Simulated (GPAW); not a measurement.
# Se K ELNES/XANES of TiSe2 (P-3m1) from DFT

Aim: the near-edge shape at the Se K edge of TiSe2 (P-3m1), and what the core hole does to it.

Main program and level: GPAW 26.7.0; X-ray absorption from dipole matrix elements to empty bands, plane-wave PAW PBE.

Most raw output is cut from this account.

## 1. The starting structure

It takes space group P-3m1 (No. 164, trigonal). Conventional cell: a = 3.536 Å, b = 3.536 Å, c = 6.004 Å, α = 90.00°, β = 90.00°, γ = 120.00°. Nearest to Se lie 3 Ti at 2.55 Å. Ti has 6 Se at 2.55 Å nearest. Farther neighbours and most contacts between anions are not listed.

As a file:

```xyz
3
Lattice="3.5360 0.0000 0.0000 -1.7680 3.0623 0.0000 0.0000 0.0000 6.0040" Properties=species:S:1:pos:R:3 pbc="T T T"
Se    1.7680    1.0208    4.4718
Se    0.0000    2.0415    1.5322
Ti    0.0000    0.0000    0.0000
```

## 2. The field without a hole

The ground state comes first: it tells whether the system has a gap, which decides how the excited electron is treated.

Contents of scf.py:

```python
import numpy as np
from ase import Atoms
from ase.parallel import parprint, paropen
from gpaw import GPAW, PW, FermiDirac, Mixer, MixerDif, setup_paths
from gpaw.test import gen
setup_paths.insert(0, '.')
gen('Se', name='nch1s', xcname='PBE', corehole=(1, 0, 0), write_xml=True)
from gpaw.mpi import world
world.barrier()

atoms = Atoms('Se2Ti',
    cell=[[3.536, 0, 0],
     [-1.768, 3.06226583, 0],
     [0, 0, 6.004]],
    scaled_positions=[[0.66666667, 0.33333333, 0.7448],
     [0.33333333, 0.66666667, 0.2552],
     [0, 0, 0]],
    pbc=True)
atoms.calc = calc = GPAW(legacy_gpaw=True, mode=PW(430), xc='PBE', setups={0: 'nch1s'},
    kpts={'size': (8, 8, 4), 'gamma': True}, occupations=FermiDirac(0.05),
    charge=0, mixer=Mixer(0.1, 5, 50), maxiter=150,
    convergence={'density': 0.0001}, txt='scf.txt')
energy = atoms.get_potential_energy() + calc.get_reference_energy()
ef = calc.get_fermi_level()
out = dict(energy=energy, fermi=ef, forces=atoms.get_forces().tolist())
parprint(f'all-electron energy {energy:.4f} eV, Fermi level {ef:.4f} eV')
ev = np.array([[calc.get_eigenvalues(k, s) for k in range(len(calc.get_ibz_k_points()))] for s in range(calc.get_number_of_spins())])
out['homo'], out['lumo'], out['counts'] = ev[ev < ef].max(), ev[ev > ef].min(), sorted(set((ev < ef).sum((0, 2)).tolist()))
out['filled'] = (ev[:, 0] < ef).sum(1).tolist()
import json
with paropen('out.json', 'w') as f:
    json.dump(out, f)
```

Command:

```
> OMP_NUM_THREADS=1 mpirun -n 4 gpaw python scf.py
```

It took 8.7 s on 4 MPI ranks of Arm Neoverse V2, shared host; peak memory 0.17 GiB.

The mesh shows no gap, so the system is treated as a metal and the core electron is put at the Fermi level (neutral cell).

## 3. Spectrum without a core hole, Se atom 1

This cheap baseline ignores the attraction of the hole: it shows the absorber's empty states as they are in the ground state. The data set with a hole of occupation 0 only carries the core orbital.

The absorber has 3 Ti at 2.55 Å (pyramidal, site symmetry 3m).

Contents of xas.py:

```python
import numpy as np
from ase import Atoms
from ase.parallel import parprint, paropen
from gpaw import GPAW, PW, FermiDirac, Mixer, MixerDif, setup_paths
from gpaw.test import gen
setup_paths.insert(0, '.')
gen('Se', name='nch1s', xcname='PBE', corehole=(1, 0, 0), write_xml=True)
from gpaw.mpi import world
world.barrier()

atoms = Atoms('Se2Ti',
    cell=[[3.536, 0, 0],
     [-1.768, 3.06226583, 0],
     [0, 0, 6.004]],
    scaled_positions=[[0.66666667, 0.33333333, 0.7448],
     [0.33333333, 0.66666667, 0.2552],
     [0, 0, 0]],
    pbc=True)
atoms.calc = calc = GPAW(legacy_gpaw=True, mode=PW(430), xc='PBE', setups={0: 'nch1s'},
    kpts={'size': (11, 11, 6), 'gamma': True}, occupations=FermiDirac(0.1),
    charge=0, mixer=Mixer(0.1, 5, 50), maxiter=150,
    convergence={'density': 0.0001}, txt='scf.txt')
energy = atoms.get_potential_energy() + calc.get_reference_energy()
ef = calc.get_fermi_level()
out = dict(energy=energy, fermi=ef, forces=atoms.get_forces().tolist())
parprint(f'all-electron energy {energy:.4f} eV, Fermi level {ef:.4f} eV')
ev = np.array([[calc.get_eigenvalues(k, s) for k in range(len(calc.get_ibz_k_points()))] for s in range(calc.get_number_of_spins())])
out['homo'], out['lumo'], out['counts'] = ev[ev < ef].max(), ev[ev > ef].min(), sorted(set((ev < ef).sum((0, 2)).tolist()))
out['filled'] = (ev[:, 0] < ef).sum(1).tolist()

from ase.units import Ha
from gpaw.xas import dipole_matrix_elements
nb = int(calc.get_number_of_electrons() / 2) + 47
top, nb = nb, nb + 8 + nb // 12
nscf = calc.fixed_density(kpts={'size': (6, 6, 3), 'gamma': True}, nbands=nb,
    convergence={'bands': top, 'eigenstates': 1e-5}, maxiter=60, txt='nscf.txt')
cell = atoms.cell.array
ops = [cell.T @ U.T @ np.linalg.inv(cell.T) for U in nscf.wfs.kd.symmetry.op_scc]
E = np.arange(-25, 34, 0.1)
fwhm = np.interp(E, [4, 25], [2.33, 3.5])
Y, X, zero, highest = 0, 0, 1e9, 1e9
for spin in range(nscf.get_number_of_spins()):
    wfs = nscf.wfs
    A = dipole_matrix_elements(wfs.setups[0])
    eps = np.zeros((wfs.kd.nibzkpts, nb))
    d = np.zeros((3, A.shape[1], wfs.kd.nibzkpts, nb), complex)
    for kpt in wfs.kpt_u:
        if kpt.s == spin and 0 in kpt.P_ani:
            eps[kpt.k] = kpt.eps_n * Ha
            d[:, :, kpt.k] = (kpt.weight * wfs.nspins / 2) ** 0.5 * np.inner(A, kpt.P_ani[0])
    world.sum(eps)
    world.sum(d)
    T = np.einsum('amkn,bmkn->abkn', d, d.conj()).real
    T = sum(np.einsum('ai,ijkn,bj->abkn', R, T, R) for R in ops) / len(ops)
    empty = eps > ef
    zero, highest = min(zero, eps[empty].min()), min(highest, eps[:, top - 1].min())
    lines = [(eps, T, empty)] if spin == 0 else lines + [(eps, T, empty)]
for eps, T, empty in lines:
    f = np.einsum('aakn->akn', T).reshape(3, -1)
    x = eps.ravel() - zero
    w = np.interp(x, E, fwhm) / 2.35482
    g = np.exp(-0.5 * ((E[:, None] - x) / w) ** 2) / (w * (2 * np.pi) ** 0.5)
    Y = Y + (f * empty.ravel()) @ g.T
    X = X + (f * ~empty.ravel()) @ g.T
out.update(E=E.round(2).tolist(), xas=Y.tolist(), xes=X.tolist(), zero=zero, valid=highest - zero, nk=len(eps), nb=nb)
for i in range(0, len(E), 10):
    parprint(f'{E[i]:7.2f}', *(f'{v:10.3e}' for v in Y[:, i]))
import json
with paropen('out.json', 'w') as f:
    json.dump(out, f)
```

Command:

```
> OMP_NUM_THREADS=1 mpirun -n 4 gpaw python xas.py
```

The job ended after 26 s (4 MPI ranks; peak memory 0.23 GiB).

The Se K spectrum, Se atom 1, no core hole (energy from the lowest empty level; intensity scaled to a mean of 1 over the first 20 eV; polarised curves are means over the symmetry-equivalent atoms):

| E (eV) | isotropic | ε ⊥ c | ε ∥ c |
| --- | --- | --- | --- |
| -2.0 | 0.02 | 0.02 | 0.03 |
| -1.5 | 0.07 | 0.06 | 0.07 |
| -1.0 | 0.17 | 0.16 | 0.17 |
| -0.5 | 0.34 | 0.35 | 0.34 |
| 0.0 | 0.59 | 0.61 | 0.54 |
| 0.5 | 0.85 | 0.90 | 0.74 |
| 1.0 | 1.08 | 1.17 | 0.89 |
| 1.5 | 1.24 | 1.36 | 1.00 |
| 2.0 | 1.37 | 1.51 | 1.11 |
| 2.5 | 1.47 | 1.59 | 1.24 |
| 3.0 | 1.48 | 1.57 | 1.31 |
| 3.5 | 1.31 | 1.35 | 1.24 |
| 4.0 | 0.99 | 0.99 | 1.00 |
| 4.5 | 0.63 | 0.61 | 0.69 |
| 5.0 | 0.38 | 0.34 | 0.46 |
| 5.5 | 0.29 | 0.24 | 0.40 |
| 6.0 | 0.34 | 0.27 | 0.48 |
| 6.5 | 0.49 | 0.41 | 0.65 |
| 7.0 | 0.68 | 0.60 | 0.84 |
| 7.5 | 0.86 | 0.80 | 1.00 |
| 8.0 | 1.02 | 0.97 | 1.11 |
| 8.5 | 1.12 | 1.10 | 1.16 |
| 9.0 | 1.18 | 1.17 | 1.20 |
| 9.5 | 1.21 | 1.20 | 1.22 |
| 10.0 | 1.24 | 1.24 | 1.25 |
| 10.5 | 1.29 | 1.29 | 1.29 |
| 11.0 | 1.33 | 1.34 | 1.31 |
| 11.5 | 1.36 | 1.38 | 1.30 |
| 12.0 | 1.35 | 1.40 | 1.26 |
| 12.5 | 1.31 | 1.38 | 1.17 |
| 13.0 | 1.24 | 1.32 | 1.07 |
| 13.5 | 1.14 | 1.22 | 0.97 |
| 14.0 | 1.04 | 1.10 | 0.91 |
| 14.5 | 0.95 | 0.98 | 0.89 |
| 15.0 | 0.89 | 0.89 | 0.91 |
| 15.5 | 0.88 | 0.84 | 0.94 |
| 16.0 | 0.88 | 0.84 | 0.97 |
| 16.5 | 0.90 | 0.86 | 0.98 |
| 17.0 | 0.92 | 0.89 | 0.96 |
| 17.5 | 0.92 | 0.91 | 0.93 |
| 18.0 | 0.91 | 0.93 | 0.88 |
| 18.5 | 0.89 | 0.92 | 0.84 |
| 19.0 | 0.87 | 0.90 | 0.81 |
| 19.5 | 0.84 | 0.86 | 0.81 |
| 20.0 | 0.82 | 0.81 | 0.82 |
| 20.5 | 0.79 | 0.77 | 0.84 |
| 21.0 | 0.79 | 0.75 | 0.87 |
| 21.5 | 0.80 | 0.75 | 0.88 |
| 22.0 | 0.83 | 0.79 | 0.89 |
| 22.5 | 0.86 | 0.86 | 0.88 |
| 23.0 | 0.90 | 0.93 | 0.86 |
| 23.5 | 0.94 | 0.99 | 0.83 |
| 24.0 | 0.95 | 1.02 | 0.82 |
| 24.5 | 0.95 | 1.01 | 0.82 |
| 25.0 | 0.93 | 0.98 | 0.83 |
| 25.5 | 0.90 | 0.92 | 0.85 |
| 26.0 | 0.86 | 0.86 | 0.87 |
| 26.5 | 0.83 | 0.80 | 0.89 |
| 27.0 | 0.81 | 0.76 | 0.90 |
| 27.5 | 0.81 | 0.75 | 0.92 |
| 28.0 | 0.83 | 0.77 | 0.93 |
| 28.5 | 0.87 | 0.83 | 0.95 |
| 29.0 | 0.92 | 0.90 | 0.97 |
| 29.5 | 0.98 | 0.98 | 0.99 |
| 30.0 | 1.03 | 1.04 | 1.01 |
| 30.5 | 1.06 | 1.08 | 1.04 |
| 31.0 | 1.08 | 1.09 | 1.06 |
| 31.5 | 1.08 | 1.08 | 1.09 |
| 32.0 | 1.07 | 1.05 | 1.12 |

Main maxima below 30 eV (height): 2.8 eV (1.50), 11.6 eV (1.36), 17.4 eV (0.92) and 24.2 eV (0.95). A K edge sees empty p states; the first features are Se p mixed into the empty d states of the Ti neighbours, and the broad ones above probably into the cations' higher empty bands.

The same matrix elements for filled bands give the Se K emission of Se atom 1 (ground-state approximation; energy from the lowest empty level, largest value 1):

| E (eV) | emission |
| --- | --- |
| -24.00 | 0.00 |
| -23.25 | 0.00 |
| -22.50 | 0.00 |
| -21.75 | 0.00 |
| -21.00 | 0.00 |
| -20.25 | 0.00 |
| -19.50 | 0.00 |
| -18.75 | 0.00 |
| -18.00 | 0.00 |
| -17.25 | 0.00 |
| -16.50 | 0.00 |
| -15.75 | 0.00 |
| -15.00 | 0.00 |
| -14.25 | 0.00 |
| -13.50 | 0.00 |
| -12.75 | 0.00 |
| -12.00 | 0.00 |
| -11.25 | 0.00 |
| -10.50 | 0.00 |
| -9.75 | 0.00 |
| -9.00 | 0.00 |
| -8.25 | 0.00 |
| -7.50 | 0.01 |
| -6.75 | 0.03 |
| -6.00 | 0.12 |
| -5.25 | 0.30 |
| -4.50 | 0.53 |
| -3.75 | 0.74 |
| -3.00 | 0.92 |
| -2.25 | 1.00 |
| -1.50 | 0.85 |
| -0.75 | 0.55 |
| 0.00 | 0.26 |
| 0.75 | 0.09 |
| 1.50 | 0.02 |
| 2.25 | 0.00 |
| 3.00 | 0.00 |

Emission maxima: -2.4 eV (1.00).

## 4. Reference energy of the supercell

The photon energy needs a difference of total energies, so the cell and mesh of the coming hole run are first run without a hole.

scf.py: that of step 2 with these lines changed.

```diff
@@ -10,12 +10,21 @@
 
-atoms = Atoms('Se2Ti',
-    cell=[[3.536, 0, 0],
-     [-1.768, 3.06226583, 0],
-     [0, 0, 6.004]],
-    scaled_positions=[[0.66666667, 0.33333333, 0.7448],
-     [0.33333333, 0.66666667, 0.2552],
-     [0, 0, 0]],
+atoms = Atoms('Se8Ti4',
+    cell=[[-1.768, -3.06226583, -6.004],
+     [1.768, 3.06226583, -6.004],
+     [7.072, 0, 0]],
+    scaled_positions=[[0.46093333, 0.79426667, 0.16666667],
+     [0.96093333, 0.29426667, 0.16666667],
+     [0.46093333, 0.79426667, 0.66666667],
+     [0.96093333, 0.29426667, 0.66666667],
+     [0.53906667, 0.20573333, 0.83333333],
+     [0.03906667, 0.70573333, 0.83333333],
+     [0.53906667, 0.20573333, 0.33333333],
+     [0.03906667, 0.70573333, 0.33333333],
+     [0, 0, 0],
+     [0.5, 0.5, 0],
+     [0, 0, 0.5],
+     [0.5, 0.5, 0.5]],
     pbc=True)
 atoms.calc = calc = GPAW(legacy_gpaw=True, mode=PW(430), xc='PBE', setups={0: 'nch1s'},
-    kpts={'size': (8, 8, 4), 'gamma': True}, occupations=FermiDirac(0.05),
+    kpts={'size': (3, 3, 3), 'gamma': True}, occupations=FermiDirac(0.1),
     charge=0, mixer=Mixer(0.1, 5, 50), maxiter=150,
```

Command:

```
> OMP_NUM_THREADS=1 mpirun -n 4 gpaw python scf.py
```

Elapsed: 40 s, on 4 MPI ranks; peak memory 0.31 GiB; 2.7 min of CPU time.

Reference energy: -621792.029 eV with the cores included.

## 5. Spectrum with XCH, Se atom 1

The holes are 7.0 Å apart. In GPAW the data set carries the hole's charge, so charge=0 means a charged cell and charge=-1 a neutral one. The excited electron is kept in the cell, where it fills the lowest empty states and screens the hole. After the field has converged, empty bands are computed with the density fixed and the dipole matrix elements are summed.

xas.py: that of step 3 with these lines changed.

```diff
@@ -6,3 +6,3 @@
 setup_paths.insert(0, '.')
-gen('Se', name='nch1s', xcname='PBE', corehole=(1, 0, 0), write_xml=True)
+gen('Se', name='fch1s', xcname='PBE', corehole=(1, 0, 1), write_xml=True)
 from gpaw.mpi import world
@@ -10,13 +10,22 @@
 
-atoms = Atoms('Se2Ti',
-    cell=[[3.536, 0, 0],
-     [-1.768, 3.06226583, 0],
-     [0, 0, 6.004]],
-    scaled_positions=[[0.66666667, 0.33333333, 0.7448],
-     [0.33333333, 0.66666667, 0.2552],
-     [0, 0, 0]],
+atoms = Atoms('Se8Ti4',
+    cell=[[-1.768, -3.06226583, -6.004],
+     [1.768, 3.06226583, -6.004],
+     [7.072, 0, 0]],
+    scaled_positions=[[0.46093333, 0.79426667, 0.16666667],
+     [0.96093333, 0.29426667, 0.16666667],
+     [0.46093333, 0.79426667, 0.66666667],
+     [0.96093333, 0.29426667, 0.66666667],
+     [0.53906667, 0.20573333, 0.83333333],
+     [0.03906667, 0.70573333, 0.83333333],
+     [0.53906667, 0.20573333, 0.33333333],
+     [0.03906667, 0.70573333, 0.33333333],
+     [0, 0, 0],
+     [0.5, 0.5, 0],
+     [0, 0, 0.5],
+     [0.5, 0.5, 0.5]],
     pbc=True)
-atoms.calc = calc = GPAW(legacy_gpaw=True, mode=PW(430), xc='PBE', setups={0: 'nch1s'},
-    kpts={'size': (11, 11, 6), 'gamma': True}, occupations=FermiDirac(0.1),
-    charge=0, mixer=Mixer(0.1, 5, 50), maxiter=150,
+atoms.calc = calc = GPAW(legacy_gpaw=True, mode=PW(430), xc='PBE', setups={0: 'fch1s'},
+    kpts={'size': (3, 3, 3), 'gamma': True}, occupations=FermiDirac(0.1),
+    charge=-1, mixer=Mixer(0.1, 5, 50), maxiter=150,
     convergence={'density': 0.0001}, txt='scf.txt')
@@ -32,5 +41,5 @@
 from gpaw.xas import dipole_matrix_elements
-nb = int(calc.get_number_of_electrons() / 2) + 47
+nb = int(calc.get_number_of_electrons() / 2) + 177
 top, nb = nb, nb + 8 + nb // 12
-nscf = calc.fixed_density(kpts={'size': (6, 6, 3), 'gamma': True}, nbands=nb,
+nscf = calc.fixed_density(kpts={'size': (3, 3, 3), 'gamma': True}, nbands=nb,
     convergence={'bands': top, 'eigenstates': 1e-5}, maxiter=60, txt='nscf.txt')
@@ -38,3 +47,3 @@
 ops = [cell.T @ U.T @ np.linalg.inv(cell.T) for U in nscf.wfs.kd.symmetry.op_scc]
-E = np.arange(-25, 34, 0.1)
+E = np.arange(-6, 34, 0.1)
 fwhm = np.interp(E, [4, 25], [2.33, 3.5])
```

Command:

```
> OMP_NUM_THREADS=1 mpirun -n 4 gpaw python xas.py
```

Run time: 3.7 min. Hardware: 4 MPI ranks; peak memory 0.48 GiB; 15 min of CPU time.

The Se K spectrum, Se atom 1, excited-electron core hole (neutral cell) (energy from the lowest empty level; intensity scaled to a mean of 1 over the first 20 eV; polarised curves are means over the symmetry-equivalent atoms):

| E (eV) | isotropic | ε ⊥ c | ε ∥ c |
| --- | --- | --- | --- |
| -2.00 | 0.02 | 0.02 | 0.02 |
| -1.25 | 0.09 | 0.10 | 0.08 |
| -0.50 | 0.30 | 0.33 | 0.25 |
| 0.25 | 0.64 | 0.70 | 0.51 |
| 1.00 | 0.97 | 1.06 | 0.79 |
| 1.75 | 1.18 | 1.26 | 1.04 |
| 2.50 | 1.25 | 1.27 | 1.20 |
| 3.25 | 1.02 | 0.99 | 1.08 |
| 4.00 | 0.59 | 0.54 | 0.70 |
| 4.75 | 0.34 | 0.28 | 0.45 |
| 5.50 | 0.42 | 0.35 | 0.55 |
| 6.25 | 0.70 | 0.63 | 0.83 |
| 7.00 | 1.01 | 0.96 | 1.10 |
| 7.75 | 1.21 | 1.18 | 1.25 |
| 8.50 | 1.28 | 1.26 | 1.31 |
| 9.25 | 1.31 | 1.30 | 1.34 |
| 10.00 | 1.39 | 1.41 | 1.36 |
| 10.75 | 1.48 | 1.54 | 1.35 |
| 11.50 | 1.46 | 1.55 | 1.28 |
| 12.25 | 1.31 | 1.40 | 1.12 |
| 13.00 | 1.12 | 1.19 | 0.98 |
| 13.75 | 0.98 | 1.00 | 0.93 |
| 14.50 | 0.91 | 0.88 | 0.96 |
| 15.25 | 0.89 | 0.84 | 0.99 |
| 16.00 | 0.89 | 0.86 | 0.96 |
| 16.75 | 0.91 | 0.91 | 0.91 |
| 17.50 | 0.93 | 0.95 | 0.88 |
| 18.25 | 0.91 | 0.93 | 0.89 |
| 19.00 | 0.88 | 0.86 | 0.92 |
| 19.75 | 0.85 | 0.80 | 0.95 |
| 20.50 | 0.86 | 0.82 | 0.96 |
| 21.25 | 0.92 | 0.92 | 0.94 |
| 22.00 | 1.01 | 1.06 | 0.91 |
| 22.75 | 1.07 | 1.15 | 0.89 |
| 23.50 | 1.07 | 1.15 | 0.91 |
| 24.25 | 1.02 | 1.05 | 0.97 |
| 25.00 | 0.96 | 0.92 | 1.03 |
| 25.75 | 0.91 | 0.83 | 1.08 |
| 26.50 | 0.90 | 0.82 | 1.07 |
| 27.25 | 0.94 | 0.89 | 1.04 |
| 28.00 | 1.02 | 1.01 | 1.02 |
| 28.75 | 1.11 | 1.14 | 1.04 |
| 29.50 | 1.18 | 1.21 | 1.11 |
| 30.25 | 1.21 | 1.21 | 1.22 |
| 31.00 | 1.21 | 1.16 | 1.32 |
| 31.75 | 1.18 | 1.09 | 1.37 |

Main maxima below 30 eV (height): 2.4 eV (1.25), 11.0 eV (1.49), 17.6 eV (0.93) and 23.2 eV (1.08). 

## 6. Reference energy of the cell

The cell and mesh change for the next run, so it gets a reference energy of its own.

scf.py: that of step 4 with these lines changed.

```diff
@@ -10,21 +10,12 @@
 
-atoms = Atoms('Se8Ti4',
-    cell=[[-1.768, -3.06226583, -6.004],
-     [1.768, 3.06226583, -6.004],
-     [7.072, 0, 0]],
-    scaled_positions=[[0.46093333, 0.79426667, 0.16666667],
-     [0.96093333, 0.29426667, 0.16666667],
-     [0.46093333, 0.79426667, 0.66666667],
-     [0.96093333, 0.29426667, 0.66666667],
-     [0.53906667, 0.20573333, 0.83333333],
-     [0.03906667, 0.70573333, 0.83333333],
-     [0.53906667, 0.20573333, 0.33333333],
-     [0.03906667, 0.70573333, 0.33333333],
-     [0, 0, 0],
-     [0.5, 0.5, 0],
-     [0, 0, 0.5],
-     [0.5, 0.5, 0.5]],
+atoms = Atoms('Se2Ti',
+    cell=[[3.536, 0, 0],
+     [-1.768, 3.06226583, 0],
+     [0, 0, 6.004]],
+    scaled_positions=[[0.66666667, 0.33333333, 0.7448],
+     [0.33333333, 0.66666667, 0.2552],
+     [0, 0, 0]],
     pbc=True)
 atoms.calc = calc = GPAW(legacy_gpaw=True, mode=PW(430), xc='PBE', setups={0: 'nch1s'},
-    kpts={'size': (3, 3, 3), 'gamma': True}, occupations=FermiDirac(0.1),
+    kpts={'size': (5, 5, 3), 'gamma': True}, occupations=FermiDirac(0.1),
     charge=0, mixer=Mixer(0.1, 5, 50), maxiter=150,
```

Command:

```
> OMP_NUM_THREADS=1 mpirun -n 4 gpaw python scf.py
```

Run time: 4.6 s. Hardware: 4 MPI ranks; peak memory 0.19 GiB; 18 s of CPU time.

## 7. Spectrum with XCH, Se atom 1

A smaller cell brings the holes closer; here they are 3.5 Å apart.

Changed against the first core-hole run: supercell atoms from 12 to 3; the field's mesh follows (3×3×3 to 5×5×3).

xas.py: that of step 5 with these lines changed.

```diff
@@ -10,21 +10,12 @@
 
-atoms = Atoms('Se8Ti4',
-    cell=[[-1.768, -3.06226583, -6.004],
-     [1.768, 3.06226583, -6.004],
-     [7.072, 0, 0]],
-    scaled_positions=[[0.46093333, 0.79426667, 0.16666667],
-     [0.96093333, 0.29426667, 0.16666667],
-     [0.46093333, 0.79426667, 0.66666667],
-     [0.96093333, 0.29426667, 0.66666667],
-     [0.53906667, 0.20573333, 0.83333333],
-     [0.03906667, 0.70573333, 0.83333333],
-     [0.53906667, 0.20573333, 0.33333333],
-     [0.03906667, 0.70573333, 0.33333333],
-     [0, 0, 0],
-     [0.5, 0.5, 0],
-     [0, 0, 0.5],
-     [0.5, 0.5, 0.5]],
+atoms = Atoms('Se2Ti',
+    cell=[[3.536, 0, 0],
+     [-1.768, 3.06226583, 0],
+     [0, 0, 6.004]],
+    scaled_positions=[[0.66666667, 0.33333333, 0.7448],
+     [0.33333333, 0.66666667, 0.2552],
+     [0, 0, 0]],
     pbc=True)
 atoms.calc = calc = GPAW(legacy_gpaw=True, mode=PW(430), xc='PBE', setups={0: 'fch1s'},
-    kpts={'size': (3, 3, 3), 'gamma': True}, occupations=FermiDirac(0.1),
+    kpts={'size': (5, 5, 3), 'gamma': True}, occupations=FermiDirac(0.1),
     charge=-1, mixer=Mixer(0.1, 5, 50), maxiter=150,
@@ -41,5 +32,5 @@
 from gpaw.xas import dipole_matrix_elements
-nb = int(calc.get_number_of_electrons() / 2) + 177
+nb = int(calc.get_number_of_electrons() / 2) + 47
 top, nb = nb, nb + 8 + nb // 12
-nscf = calc.fixed_density(kpts={'size': (3, 3, 3), 'gamma': True}, nbands=nb,
+nscf = calc.fixed_density(kpts={'size': (6, 6, 3), 'gamma': True}, nbands=nb,
     convergence={'bands': top, 'eigenstates': 1e-5}, maxiter=60, txt='nscf.txt')
```

Command:

```
> OMP_NUM_THREADS=1 mpirun -n 4 gpaw python xas.py
```

The job ended after 13 s (4 MPI ranks; peak memory 0.22 GiB).

These settings depart from the first run's and aren't meant as converged.

Against the first run the r.m.s. difference is 16 %. The highest intensity below 24 eV goes from 11.0 eV (1.49) to 9.8 eV (1.59).

| E (eV) | first run | this run |
| --- | --- | --- |
| -2.0 | 0.02 | 0.02 |
| -0.5 | 0.30 | 0.36 |
| 1.0 | 0.97 | 0.95 |
| 2.5 | 1.25 | 1.01 |
| 4.0 | 0.59 | 0.47 |
| 5.5 | 0.42 | 0.78 |
| 7.0 | 1.01 | 1.23 |
| 8.5 | 1.28 | 1.45 |
| 10.0 | 1.39 | 1.58 |
| 11.5 | 1.46 | 1.22 |
| 13.0 | 1.12 | 0.88 |
| 14.5 | 0.91 | 0.88 |
| 16.0 | 0.89 | 0.92 |
| 17.5 | 0.93 | 0.81 |
| 19.0 | 0.88 | 0.85 |
| 20.5 | 0.86 | 1.06 |
| 22.0 | 1.01 | 1.13 |
| 23.5 | 1.07 | 0.95 |
| 25.0 | 0.96 | 0.86 |
| 26.5 | 0.90 | 1.00 |
| 28.0 | 1.02 | 1.17 |
| 29.5 | 1.18 | 1.16 |
| 31.0 | 1.21 | 1.13 |

[end of part 1 of 2]

[Logs are printed without paths, hosts, clocks, repeated set-up lines and the standing remarks that a program may print on its own settings, such as how far it seeks lower states.]

[Hosts, paths, dates, database ids (printed as entryN), source tags and the programs' standing remarks are cut or masked in the printed files.]

[Lists of maxima count a maximum above −3 eV only where it reaches 4 % of the highest in the window and stands out from its surroundings by 2 % of it (1.5 % where it reaches 55 %); shoulders and weaker maxima are passed over, and of the rest the first, up to two pre-edge ones and the few strongest are named.]
